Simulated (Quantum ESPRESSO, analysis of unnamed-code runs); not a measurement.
Computed results, one entry a study.

```
Vibrations at H_O in MgO (Fm-3m) from displaced atoms (Quantum ESPRESSO)
1.0
    -4.21488    4.21488    4.21488
     4.21488   -4.21488    4.21488
     4.21488    4.21488   -4.21488
Mg O H
16 15 1
Direct
  0.99992 0.99898 0.99977
  0.99988 0.24898 0.74973
  0.99989 0.49896 0.49972
  0.99986 0.74895 0.24975
  0.24987 0.99897 0.74975
  0.23994 0.23897 0.49977
  0.23984 0.49893 0.23975
  0.24981 0.74892 0.99970
  0.49992 0.99893 0.49973
  0.49988 0.23898 0.23980
  0.49982 0.49894 0.99974
  0.49988 0.75894 0.75973
  0.74991 0.99896 0.24970
  0.74984 0.24896 0.99972
  0.75980 0.49895 0.75967
  0.75982 0.75891 0.49976
  0.99989 0.99899 0.49976
  0.00456 0.25131 0.25207
  0.99984 0.49893 0.99971
  0.99527 0.74662 0.74741
  0.25214 0.00354 0.25202
  0.25219 0.25128 0.00440
  0.25218 0.49895 0.74740
  0.25219 0.74667 0.49972
  0.49987 0.99897 0.99978
  0.49983 0.25121 0.74747
  0.49987 0.74662 0.25206
  0.74759 0.99434 0.74747
  0.74762 0.25126 0.49977
  0.74757 0.49896 0.25208
  0.74758 0.74668 0.99515
  0.50031 0.49890 0.50017
# method: Quantum ESPRESSO plane-wave DFT, PBEsol, GBRV 1.5 PBEsol potentials; relaxation of all atoms of a defect supercell at fixed charge in a uniform background (and 2 further levels or steps)
# program: Quantum ESPRESSO 7.5 and analysis of the unnamed code runs 0.2.0
# settings of one run: cutoff 612.256 eV, 133 bands, valence O: 6.0, H: 1.0, Mg: 10.0 e, potential kinds O: us, H: us, Mg: us
# cost: 43 runs, 14 min in all on 4 MPI ranks of Arm Neoverse N1, shared host (the runs of this entry)
# notes: The cell carries charge +1 in a uniform background. Limits: harmonic modes at zero temperature, one cell at the zone centre, and PBEsol’s own bond lengths, which move frequencies by a few per cent; hydrogen in a bridge or a short hydrogen bond is strongly anharmonic, and modes on the outer displaced atoms depend on the cut.
# atoms displaced: 7
# highest modes: 952 (3 modes), 443, 398 (3 modes), 368 (3 modes) cm⁻¹
# highest mode lies on: H27, share 1.00
```

[Logs are printed without paths, hosts, clocks, repeated set-up lines and the standing remarks that a program may print on its own settings, such as how far it seeks lower states.]

[Hosts, paths, dates, database ids (printed as entryN), source tags and the programs' standing remarks are cut or masked in the printed files.]
